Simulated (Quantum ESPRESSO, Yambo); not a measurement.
# Excitons of Si3N4 (Fd-3m): kernels and approximations, part 3 of 3

Aim: the absorption spectrum of Si3N4 (Fd-3m) with electron-hole interaction, and what each part of the kernel does.

Quantum ESPRESSO 7.5 and Yambo 5.3.0; PBE and many-body steps on it, plane waves. Known limits of the many-body steps: not at the basis limit; bindings not settled in the k mesh.

So far. Step 9 (Finite momentum (q 3)): The lowest state lies at 4.327 eV.

## Step 11: Kernel block larger than the screening

Level of this step: Bethe-Salpeter equation on PBE with a scissors shift, plane waves, norm-conserving pseudopotentials (Yambo).

bse9.in

```
optics
bss
bse
em1s
dipoles
rim_cut
RandQpts= 1000000
RandGvec= 1 RL
Chimod= "HARTREE"
BSKmod= "SEX"
BSEmod= "resonant"
BSSmod= "d"
BSENGexx= 30 Ry
BSENGBlk= 30 Ry
% BSEQptR
 1 | 1 |
%
% BSEBands
 28 | 36 |
%
% BEnRange
 0 | 7 | eV
%
% BDmRange
 0.1 | 0.1 | eV
%
BEnSteps= 141
% BLongDir
 1 | 0 | 0 |
%
% BndsRnXs
 1 | 112 |
%
NGsBlkXs= 6 Ry
% LongDrXs
 1 | 1 | 1 |
%
% KfnQP_E
 0.997 | 1.0 | 1.0 |
%
WRbsWF
```

Run with:

```console
> OMP_NUM_THREADS=2 mpirun -n 2 yambo -F bse9.in -J bse9,bse3_W -C bse9 > bse9.log
```

Output:

```text
 Yambo, version 5.3.0

 [02] CORE Variables Setup
 =========================

  [... cell, symmetries and grids as in the set-up ...]

  [02.05] Energies & Occupations
  ==============================

  [X] === General ===
  [X] Electronic Temperature                        :  0.000000  0.000000 [eV K]
  [X] Bosonic    Temperature                        :  0.000000  0.000000 [eV K]
  [X] Finite Temperature mode                       : no
  [X] El. density                                   :  0.54207E+24 [cm-3]
  [X] Fermi Level                                   :  10.95512 [eV]

  [X] === Gaps and Widths ===
  [X] Conduction Band Min                           :  3.398215 [eV]
  [X] Valence Band Max                              :  0.000000 [eV]
  [X] Filled Bands                                  :   32
  [X] Empty Bands                                   :   33  206
  [X] Direct Gap                                    :  3.406483 [eV]
  [X] Direct Gap localized at k                     :  1
  [X] Indirect Gap                                  :  3.398215 [eV]
  [X] Indirect Gap between kpts                     :   6   1
  [X] Last valence band width                       :  0.702966 [eV]
  [X] 1st conduction band width                     :  3.290624 [eV]

 [03] Transferred momenta grid and indexing
 ==========================================

 IBZ Q-points                                      :   8
 BZ  Q-points                                      :   64

 K/Q-points units:
 rlu = crystal or reduced units; cc = cartesian coordinates; iku = interal k-units

 Q [1]          [rlu]:  0.000000  0.000000  0.000000
 Q [2]          [rlu]:  0.22808E-16 -0.49479E-17  0.25000
 Q [3]          [rlu]: -0.45615E-16  0.98957E-17 -0.50000
[...]
[K+QP] Direct Gap                                 :  4.403483 [eV]
  [K+QP] Direct Gap localized at k                  :  1
  [K+QP] Indirect Gap                               :  4.395215 [eV]
  [K+QP] Indirect Gap between kpts                  :   6   1
  [K+QP] Last valence band width                    :  0.702966 [eV]
  [K+QP] 1st conduction band width                  :  3.290624 [eV]

  [coarse-grid] Minimum Bare Gap        [ev]:  3.398215
  [coarse-grid] Minimum Gap Correction  [ev]:  0.997000

  Eqp @ K [1]
  -18.71257 -15.44028 -14.51793 -14.51793 -14.51793 -13.55648 -13.55648 -13.55648
  -10.42078  -9.39526  -8.82248  -8.82248  -8.82248  -7.13887  -7.13887  -4.13563
  -4.135634 -4.135634 -2.285573 -2.285573 -2.285573 -1.848839 -1.848839 -1.848839
[...]
Eqp @ K [2]
[...]
Eqp @ K [3]
[...]
Eqp @ K [4]
[...]
Eqp @ K [5]
[...]
[... 2 further k-points ...]
  Eqp @ K [8]
[...]
12.87314  12.87314  12.95699  12.95699  13.58320  13.58320  13.71617  13.71617
   14.49953  14.49953  14.76261  14.76261  15.76894  15.76894  16.13196  16.13196

 [06] Dipoles
 ============

  [06.01] Setup: observables and procedures
  =========================================

  [WARNING] [r,Vnl^pseudo] included in position and velocity dipoles.

  [WARNING] In case H contains other non local terms, these are neglected

 [07] Static Dielectric Matrix
 =============================

 [08] Bethe Salpeter Equation driver
 ===================================

  [08.01] Bethe Salpeter Equation @q1
  ===================================

   [08.01.01] Transition pre-analysis @q1
   ======================================

   [08.01.02] Transition Groups build-up @q1
   =========================================

   [BSK] Transition groups (total):  16
   [BSK] Size (resonant):  1280
   [BSK]         (total):  1280
   [BSK] N. of matrices :  1

   [08.01.03] Loading Dipoles @q1
   ==============================

[ERROR] STOP signal received while in[08.01.05.01] Screened interaction header I/O
[ERROR] Using screening with less G than Weh interaction
```

The run stopped with an error.

The program's words: [ERROR] STOP signal received while in[08.01.05.01] Screened interaction header I/O [ERROR] Using screening with less G than Weh interaction

The fault put into this input: kernel block larger than the screening.

## Step 12: Empty states on the mesh, 6×6×6 mesh, 76 bands

This step: Quantum ESPRESSO 7.5; DFT, PBE, plane waves, norm-conserving pseudopotentials.

pw.in

```
&control
  calculation = 'nscf'
  prefix = 'x'
  outdir = 'o'
  pseudo_dir = 'pseudo'
/
&system
  ibrav = 0
  nat = 14
  ntyp = 2
  ecutwfc = 72.0
  nbnd = 76
  force_symmorphic = .true.
/
&electrons
  conv_thr = 1e-9
  electron_maxstep = 80
  diago_full_acc = .true.
  diago_thr_init = 5e-6
/
ATOMIC_SPECIES
  Si 28.085 Si.upf
  N 14.007 N.upf
CELL_PARAMETERS angstrom
  -0.0000000000 3.8937180000 3.8937180000
  3.8937180000 0.0000000000 3.8937180000
  3.8937180000 3.8937180000 -0.0000000000
ATOMIC_POSITIONS crystal
  Si 0.1250000000 0.1250000000 0.6250000000
  Si 0.1250000000 0.6250000000 0.1250000000
  Si 0.6250000000 0.1250000000 0.1250000000
  Si 0.1250000000 0.1250000000 0.1250000000
  Si 0.7500000000 0.7500000000 0.7500000000
  Si 0.5000000000 0.5000000000 0.5000000000
  N 0.3675630000 0.3675630000 0.3675630000
  N 0.3526890000 0.8824370000 0.8824370000
  N 0.8824370000 0.8824370000 0.3526890000
  N 0.8824370000 0.3526890000 0.8824370000
  N 0.3675630000 0.3675630000 0.8973110000
  N 0.3675630000 0.8973110000 0.3675630000
  N 0.8824370000 0.8824370000 0.8824370000
  N 0.8973110000 0.3675630000 0.3675630000
K_POINTS automatic
  6 6 6 0 0 0
```

Run with:

```console
> OMP_NUM_THREADS=1 mpirun -n 4 pw.x -nk 4 -in pw.in > pw.out
```

Output:

```text
[banner, memory and clock lines left out]
Program PWSCF v.7.5 starts

     Atomic positions and unit cell read from directory:
     o/x.save/

     Message from routine setup:
     using ibrav=0 with symmetry is DISCOURAGED, use correct ibrav instead

     G-vector sticks info

     bravais-lattice index     =            0
     lattice parameter (alat)  =      10.4059  a.u.
     unit-cell volume          =     796.7463 (a.u.)^3
     number of atoms/cell      =           14
     number of atomic types    =            2
     number of electrons       =        64.00
[...]
32.8535  32.8541  32.8690  32.8691

          k = 0.1179 0.1179-0.1179 (  8201 PWs)   bands (ev):

[...]
32.0767  32.3863  32.5631  32.7251

          k = 0.2357 0.2357-0.2357 (  8186 PWs)   bands (ev):

[...]
24.9682  24.9682  25.3448  25.9617  25.9617  26.6381  26.6381  26.9636
    27.7577  28.2574  28.2574  29.6359  29.6359  30.0339  30.5029  30.5029
    31.1648  31.2904  31.6037  31.6037

          k =-0.3536-0.3536 0.3536 (  8242 PWs)   bands (ev):

     [... further k-points ...]

     highest occupied, lowest unoccupied level (ev):    10.9844   14.3533

     XML data file, pseudopotentials, collected wavefunctions
```

Run time: 31 s. Hardware: 4 MPI ranks; peak memory 0.54 GiB.

Numbers from this step:

```yaml
gap: 3.369 eV
k_of_the_valence_top: 0, 0.1667, -0.1667
k_of_the_conduction_bottom: 0, 0, 0
least_direct_gap: 3.406 eV
k_points_computed: 16
lowest_point_of_the_top_converged_band_above_the_valence_top: 20.14 eV
```

On this mesh the gap is 3.369 eV.

## Step 13: Conversion and set-up

This step: Yambo 5.3.0; conversion and set-up on PBE, plane waves, norm-conserving pseudopotentials.

Run with:

```console
> (cd o/x.save; p2y > p2y.log; mv SAVE ../..); yambo > setup.log
```

Output:

```text
 Yambo, version 5.3.0

 [02] CORE Variables Setup
 =========================

  [02.01] Unit cells
  ==================

  Cell kind             :  FCC
  Atoms in the cell     :  Si  N
  number of Si atoms    :   6
  number of N  atoms    :   8

  List of atomic masses
  Mass of Si    :  28.08500
  Mass of N     :  14.00700

  List of atomic coordinates    : [cc]
  Si1       :  5.518545  5.518545  1.839515  order 1
  Si2       :  5.518545  1.839515  5.518545  order 2
  Si3       :  1.839515  5.518545  5.518545  order 3
  Si4       :  1.839515  1.839515  1.839515  order 4
[...]
Q [ 1]         [rlu]:  0.000000  0.000000  0.000000
 Q [ 2]         [rlu]: -0.19428E-16 -0.19428E-16  0.16667
 Q [ 3]         [rlu]: -0.38856E-16 -0.38856E-16  0.33333
[...]
Q [ 8]         [rlu]:  0.19392E-16  0.16667     -0.33333
 Q [ 9]         [rlu]:  0.11101E-16  0.16667     -0.16667
 Q [10]         [rlu]:  0.13970E-17  0.33333      0.33333
     [... 4 further rows ...]
 Q [15]         [rlu]:  0.166667  0.333333 -0.333333
 Q [16]         [rlu]:  0.166667 -0.500000 -0.333333

  [03.01] X indexes
  =================

   [03.01.01] Sigma indexes
   ========================

 [06] Game Over & Game summary
```

## Step 14: k mesh (6×6×6)

This step: Bethe-Salpeter equation on PBE with a scissors shift, plane waves, norm-conserving pseudopotentials.

bse11.in

```
optics
bss
bse
em1s
dipoles
rim_cut
RandQpts= 1000000
RandGvec= 1 RL
Chimod= "HARTREE"
BSKmod= "SEX"
BSEmod= "resonant"
BSSmod= "h"
BSENGexx= 30 Ry
BSENGBlk= 4 Ry
% BSEQptR
 1 | 1 |
%
% BSEBands
 24 | 36 |
%
% BEnRange
 0 | 7 | eV
%
% BDmRange
 0.1 | 0.1 | eV
%
BEnSteps= 141
% BLongDir
 1 | 0 | 0 |
%
% BndsRnXs
 1 | 76 |
%
NGsBlkXs= 4 Ry
% LongDrXs
 1 | 1 | 1 |
%
% KfnQP_E
 0.997 | 1.0 | 1.0 |
%
BSHayTrs= -0.02
```

Run with:

```console
> OMP_NUM_THREADS=2 mpirun -n 2 yambo -F bse11.in -J bse11 -C bse11 > bse11.log
```

Output:

```text
 Yambo, version 5.3.0

 [02] CORE Variables Setup
 =========================

  [... cell, symmetries and grids as in the set-up ...]

  [02.05] Energies & Occupations
  ==============================

  [X] === General ===
  [X] Electronic Temperature                        :  0.000000  0.000000 [eV K]
  [X] Bosonic    Temperature                        :  0.000000  0.000000 [eV K]
  [X] Finite Temperature mode                       : no
  [X] El. density                                   :  0.54207E+24 [cm-3]
[...]
[BSE] WF phases found       :  62.24960 [o/o]

   [08.01.06] BSE solver(s) @q1
   ============================

   [08.01.07] Haydock Solver in the optics basis @q1 using the hermitian scheme
   ============================================================================

   Accuracy (requested)      : -0.020000 [o/o]

   [WARNING] [EPS_extend] Possible inaccuracy in the EPS prolungation

   [WARNING] [EPS_extend] Possible inaccuracy in the EPS prolungation

   [WARNING] [EPS_extend] Possible inaccuracy in the EPS prolungation

   [WARNING] [EPS_extend] Possible inaccuracy in the EPS prolungation
   Iterations                :   48

 [11] Game Over & Game summary
```

This step gave:

```
transitions in the window           : 7776
direct gap of the transition levels : 4.403 eV
```

The ε₂ has structure finer than the step of the table below, so its rows give means over 0.2 eV, whole bins alone (the curve runs from 0 to 7 eV). Peaks (eV: height): BSE 6.25: 1.12, 6.85: 2.94; no electron-hole interaction 6.50: 0.689.

Field along x; broadening 0.1 eV; transition window only. Limits: finite bands, cutoff and mesh; exciton not shown settled in the k mesh. Table of ε₂ by photon energy; means over each step:

| photon energy (eV) | BSE | no electron-hole interaction |
| --- | --- | --- |
| 0.2 | 0.00516 | 0.00430 |
| 0.4 | 0.00546 | 0.00452 |
| 0.6 | 0.00579 | 0.00477 |
| 0.8 | 0.00615 | 0.00504 |
| 1.0 | 0.00655 | 0.00533 |
| 1.2 | 0.00699 | 0.00565 |
| 1.4 | 0.00748 | 0.00600 |
| 1.6 | 0.00802 | 0.00638 |
| 1.8 | 0.00863 | 0.00680 |
| 2.0 | 0.00931 | 0.00727 |
| 2.2 | 0.0101 | 0.00779 |
| 2.4 | 0.0110 | 0.00838 |
| 2.6 | 0.0120 | 0.00903 |
| 2.8 | 0.0132 | 0.00978 |
| 3.0 | 0.0145 | 0.0106 |
| 3.2 | 0.0162 | 0.0116 |
| 3.4 | 0.0182 | 0.0127 |
| 3.6 | 0.0207 | 0.0141 |
| 3.8 | 0.0240 | 0.0157 |
| 4.0 | 0.0292 | 0.0177 |
| 4.2 | 0.0367 | 0.0205 |
| 4.4 | 0.0469 | 0.0247 |
| 4.6 | 0.0744 | 0.0297 |
| 4.8 | 0.178 | 0.0418 |
| 5.0 | 0.235 | 0.0814 |
| 5.2 | 0.166 | 0.154 |
| 5.4 | 0.319 | 0.0959 |
| 5.6 | 0.632 | 0.123 |
| 5.8 | 0.658 | 0.251 |
| 6.0 | 0.653 | 0.396 |
| 6.2 | 1.06 | 0.335 |
| 6.4 | 0.823 | 0.517 |
| 6.6 | 1.16 | 0.561 |
| 6.8 | 2.38 | 0.558 |

The window of bands is narrower than in the first exciton run, so this row is not like for like with it.

The program warns that the window of bands cuts a degenerate level, which breaks the symmetry of states and spectrum.

## Step 15: The runs together

| run | mesh | transitions | broadening (eV) | direct gap (eV) | lowest state (eV) | binding (eV) | mesh cell's term (eV) | tallest peak (eV) | height |
| --- | --- | --- | --- | --- | --- | --- | --- | --- | --- |
| excitons | 4×4×4 | 4096 | 0.1 | 4.403 | 4.030 | 0.373 | 0.405 | 8.30 | 8.84 |
| triplet (no exchange term) | 4×4×4 | 3072 | 0.1 | 4.403 | 4.025 | 0.378 | 0.405 | - | - |
| beyond Tamm-Dancoff | 4×4×4 | 2048 | 0.1 | 4.403 | 4.031 | 0.373 | 0.405 | 7.65 | 5.98 |
| finite momentum (q 2) | 4×4×4 | 2048 | 0.1 | - | 4.130 | - | - | - | - |
| finite momentum (q 3) | 4×4×4 | 2048 | 0.1 | - | 4.327 | - | - | - | - |
| RPA with local fields (no direct term) | 4×4×4 | 4096 | 0.1 | 4.403 | - | - | - | 8.80 | 5.78 |
| k mesh (6×6×6) | 6×6×6 | 7776 | 0.1 | 4.403 | - | - | - | 6.85 | 2.94 |

## Step 16: Results

```json
{
 "excitons": "lowest state 4.030 eV (not settled in the k mesh)",
 "triplet (no exchange term)": "lowest state 4.025 eV (not settled in the k mesh)",
 "beyond Tamm-Dancoff": "lowest state 4.031 eV (not settled in the k mesh)",
 "finite momentum (q 2)": "lowest state 4.130 eV (not settled in the k mesh)",
 "finite momentum (q 3)": "lowest state 4.327 eV (not settled in the k mesh)",
 "RPA with local fields (no direct term)": "tallest peak 8.8 eV",
 "k mesh (6×6×6)": "tallest peak 6.8 eV"
}
```

In words: On the 4×4×4 mesh the lowest exciton lies at 4.030 eV, 0.373 eV below the direct gap; one cell of the mesh carries a screened Coulomb term of 0.41 eV, so this binding is not shown settled. Triplet (no exchange term), against «excitons (4×4×4)»: the lowest state stays within 0.01 eV (keys changed: BSEBands, BSENGexx, BEnSteps, BEnRange and the band window). Triplets are dark. Beyond Tamm-Dancoff, against «excitons (4×4×4)»: the lowest state stays within 0.01 eV (keys changed: BSEBands, BSEmod, BEnSteps, BEnRange and the band window). Finite momentum (q 2), against «excitons (4×4×4)»: the lowest state moves by +0.100 eV (keys changed: BSEBands, BSEQptR, BEnSteps, BEnRange and the band window). Finite momentum (q 3), against «excitons (4×4×4)»: the lowest state moves by +0.297 eV (keys changed: BSEBands, BSEQptR, BEnSteps, BEnRange and the band window). RPA with local fields (no direct term), against «excitons (4×4×4)»: the tallest peak goes from 8.30 eV to 8.80 eV (keys changed: BSKmod, BSSmod and BSHayTrs). k mesh (6×6×6), against «excitons (4×4×4)»: the tallest peak goes from 8.30 eV to 6.85 eV (keys changed: BndsRnXs, NGsBlkXs, BSEBands, BSENGBlk, BSSmod, BEnSteps, BEnRange, BSHayTrs, the mesh and the band window). A rigid shift treats all transitions alike. In the G0W0 table the openings from the upper filled bands to the empty bands at the same k run from +1.00 to +1.32 eV (median +1.03), where the shift is +1.00 eV, so peaks stand off by such differences. Lines within a few meV of each other can be one level split by numerical noise, or distinct levels. Screening is static and electronic alone, and only transitions inside the band window count.

[Paths, hosts, dates, memory and timing lines, banners, echoed tables and standing remarks are left out of the program output.]

[Logs are printed without paths, hosts, clocks, repeated set-up lines and the standing remarks that a program may print on its own settings, such as how far it seeks lower states.]

[Runs of the session that timed out or met a known fault of the program may be left out.]

[Hosts, paths, dates, database ids (printed as entryN), source tags and the programs' standing remarks are cut or masked in the printed files.]
